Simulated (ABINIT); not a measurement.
Related calculations, starting from TiO2 (C2/c).

```cif
data_structure
_symmetry_space_group_name_H-M 'P 1'
_symmetry_Int_Tables_number 1
_cell_length_a 3.8273
_cell_length_b 3.8273
_cell_length_c 5.4720
_cell_angle_alpha 109.893
_cell_angle_beta 109.893
_cell_angle_gamma 90.013
_cell_volume 70.26
loop_
_atom_site_label
_atom_site_type_symbol
_atom_site_fract_x
_atom_site_fract_y
_atom_site_fract_z
_atom_site_occupancy
Ti1 Ti 0.13411 0.86589 0.25000 1
Ti2 Ti 0.86589 0.13411 0.75000 1
O3 O 0.33122 0.08876 0.66715 1
O4 O 0.66878 0.91124 0.33285 1
O5 O 0.91124 0.66878 0.83285 1
O6 O 0.08876 0.33122 0.16715 1
```

The cell and positions are those that the Materials Project relaxed with its own functionals (PBE, PBE+U or r2SCAN), kept fixed. This is not the form that TiO2 usually takes at ambient conditions.

G0W0 on LDA (4×4×2 mesh, Godby-Needs plasmon pole), bands and screening cutoff raised together. Program: ABINIT 10.8.3.

```tsv
run	1000 / bands	G0W0 gap (eV)
381 bands, screening to 274.8 eV	2.625	3.555
270 bands, screening to 214.4 eV	3.704	3.577
131 bands, screening to 123.5 eV	7.634	3.625
94 bands, screening to 93.3 eV	10.64	3.611
68 bands, screening to 68.6 eV	14.71	3.736
```

Q: Fit the values against 1000 / bands by a straight line and predict the withheld run, 190 bands, screening to 164.9 eV (1000 / bands = 5.263). How good is the prediction?

Least squares: the means are x = 7.861 and y = 3.621 eV; Σ(x − x̄)(y − ȳ) = 1.287 and Σ(x − x̄)² = 99.32, so the slope is 0.01296.

G0W0: 3.519 +0.01296 x eV, with an r.m.s. residual of 0.024 eV. It predicts 3.587 eV; the run gave 3.581 eV, a miss of −0.006 eV, 3 % of the range of the series. The miss is well under the scatter of the fit, which is partly luck.

The intercept estimates the gap at the basis limit on this mesh.

Limits: not at the basis limit; coarse k mesh.

Wall times in the study that this comes from, which may hold more runs than are used here (ABINIT, LDA, TiO2, 6 atoms, cutoff 38 Ha), all on 4 MPI ranks of Arm Neoverse V2, shared host:

| run | k-mesh | bands | screening cutoff | frequencies | wall time |
| --- | --- | --- | --- | --- | --- |
| SCF | 6×6×4 | – | – | – | 2.1 min |
| states at fixed density | 4×4×2 | 419 | – | – | 9.5 min |
| screening | 4×4×2 | 68 | 2.5 Ha | plasmon pole | 34 s |
| G0W0 self-energy | 4×4×2 | 68 | 2.5 Ha | plasmon pole | 8.9 s |
| screening | 4×4×2 | 94 | 3.4 Ha | plasmon pole | 67 s |
| G0W0 self-energy | 4×4×2 | 94 | 3.4 Ha | plasmon pole | 14 s |
| screening | 4×4×2 | 131 | 4.5 Ha | plasmon pole | 1.9 min |
| G0W0 self-energy | 4×4×2 | 131 | 4.5 Ha | plasmon pole | 28 s |
| screening | 4×4×2 | 190 | 6.1 Ha | plasmon pole | 4 min |
| G0W0 self-energy | 4×4×2 | 190 | 6.1 Ha | plasmon pole | 87 s |
| screening | 4×4×2 | 270 | 7.9 Ha | plasmon pole | 9.2 min |
| G0W0 self-energy | 4×4×2 | 270 | 7.9 Ha | plasmon pole | 4.9 min |
| screening | 4×4×2 | 381 | 10.1 Ha | plasmon pole | 22 min |
| G0W0 self-energy | 4×4×2 | 381 | 10.1 Ha | plasmon pole | 14 min |

Each time is that of one step. Some steps read the files of earlier runs, which need not all be listed here.

[Paths, hosts, dates, memory and timing lines, banners, echoed tables and standing remarks are left out of the program output.]

[Logs are printed without paths, hosts, clocks, repeated set-up lines and the standing remarks that a program may print on its own settings, such as how far it seeks lower states.]

[Runs of the session that timed out or met a known fault of the program may be left out.]

[Hosts, paths, dates, database ids (printed as entryN), source tags and the programs' standing remarks are cut or masked in the printed files.]

[G0W0 gaps are taken among the corrected bands and points alone; a level outside them can change the order at an edge.]

[Where the unnamed code stands beside ABINIT at settings called matched, ABINIT's density can come from a denser mesh and the files from another edition; pairs whose starting gaps differed by over 0.03 eV were left out, so agreement reads better than it is.]
